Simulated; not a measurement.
## Sc (P6_3/mmc, 2 atoms in the cell): free strain along c against strain, fitted and tested on a withheld row

System: Sc (P6_3/mmc, 2 atoms in the cell), 2 Sc in the cell. From the study “Sc (P6_3/mmc, 2 atoms in the cell): modes against biaxial strain in the (0001) plane, that of a and b”.

Method: DFT PBEsol, scalar-relativistic, plane waves, PAW; PAW set soft_1. Settings shared by all rows: cutoff 420 eV, 15×15×8 k-mesh. The PAW files were made for PBE; the program adapts parts of them to the functional of the run, but their partial waves stay those of PBE, an approximation that was not tested in this session. Only the zone centre was solved, so an instability at another wavevector cannot show here.

Stress is positive in compression; energies are extrapolated to zero smearing, and E0 is that at rest; the edges not held and the atoms are relaxed in each cell; all runs use 15×15×8 k points and Methfessel-Paxton smearing of 0.2 eV.

The table, with one value held back:

| strain (%) | free strain along c (%) |
| --- | --- |
| -4 | 2.618 |
| -3 | 1.866 |
| -2 | 1.187 |
| -1 | 0.571 |
| 0 | 0.000 |
| 1 | -0.540 |
| 2 | ? |
| 3 | -1.559 |
| 4 | -2.056 |

**Question.** Fit the rows given and predict the free strain along c at strain = 2 %.

**Law.** A free edge answers a strain in proportion at first, so a cubic holds the ratio and its change. In symbols, y = c0 + c1 x + c2 x² + c3 x³, both in %, with free strain along c in %.

**Fit.** Least squares on 8 rows gives c0 = -0.0027291, c1 = -0.55288, c2 = 0.017631 and c3 = -0.001964.

```
strain (%)  computed      fit  computed − fit
        -4     2.618   2.6166          0.0014
        -3     1.866   1.8676         -0.0016
        -2     1.187   1.1893         -0.0023
        -1     0.571   0.5697          0.0013
         0     0.000  -0.0027          0.0027
         1    -0.540  -0.5399         -0.0001
         3    -1.559  -1.5557         -0.0033
         4    -2.056  -2.0578          0.0018
```

At zero strain the ratio is −c1 = 0.553, the biaxial relaxation ratio of this plane.

**Prediction.** At strain = 2 % the law predicts -1.0537 %. The computed value is -1.050 %, 0.0037 above the prediction (0.3 % of it). The row lies between fitted rows, so this is an interpolation. The miss is 1.8 times the rms residual of the fit, 0.0020.

Wall times in the study that this comes from, which may hold more runs than are used here (PBEsol, Sc, 2 atoms, k-mesh 15×15×8, cutoff 420 eV), all on 4 threads of Intel Xeon at 2.50GHz (Skylake/Cascade Lake), shared host:

| run | runs | wall time |
| --- | --- | --- |
| cell relaxation | 10 | 10 to 22 s each |
| DFPT phonons | 9 | 33 to 49 s each |

[Logs are printed without paths, hosts, clocks, repeated set-up lines and the standing remarks that a program may print on its own settings, such as how far it seeks lower states.]

[Hosts, paths, dates, database ids (printed as entryN), source tags and the programs' standing remarks are cut or masked in the printed files.]
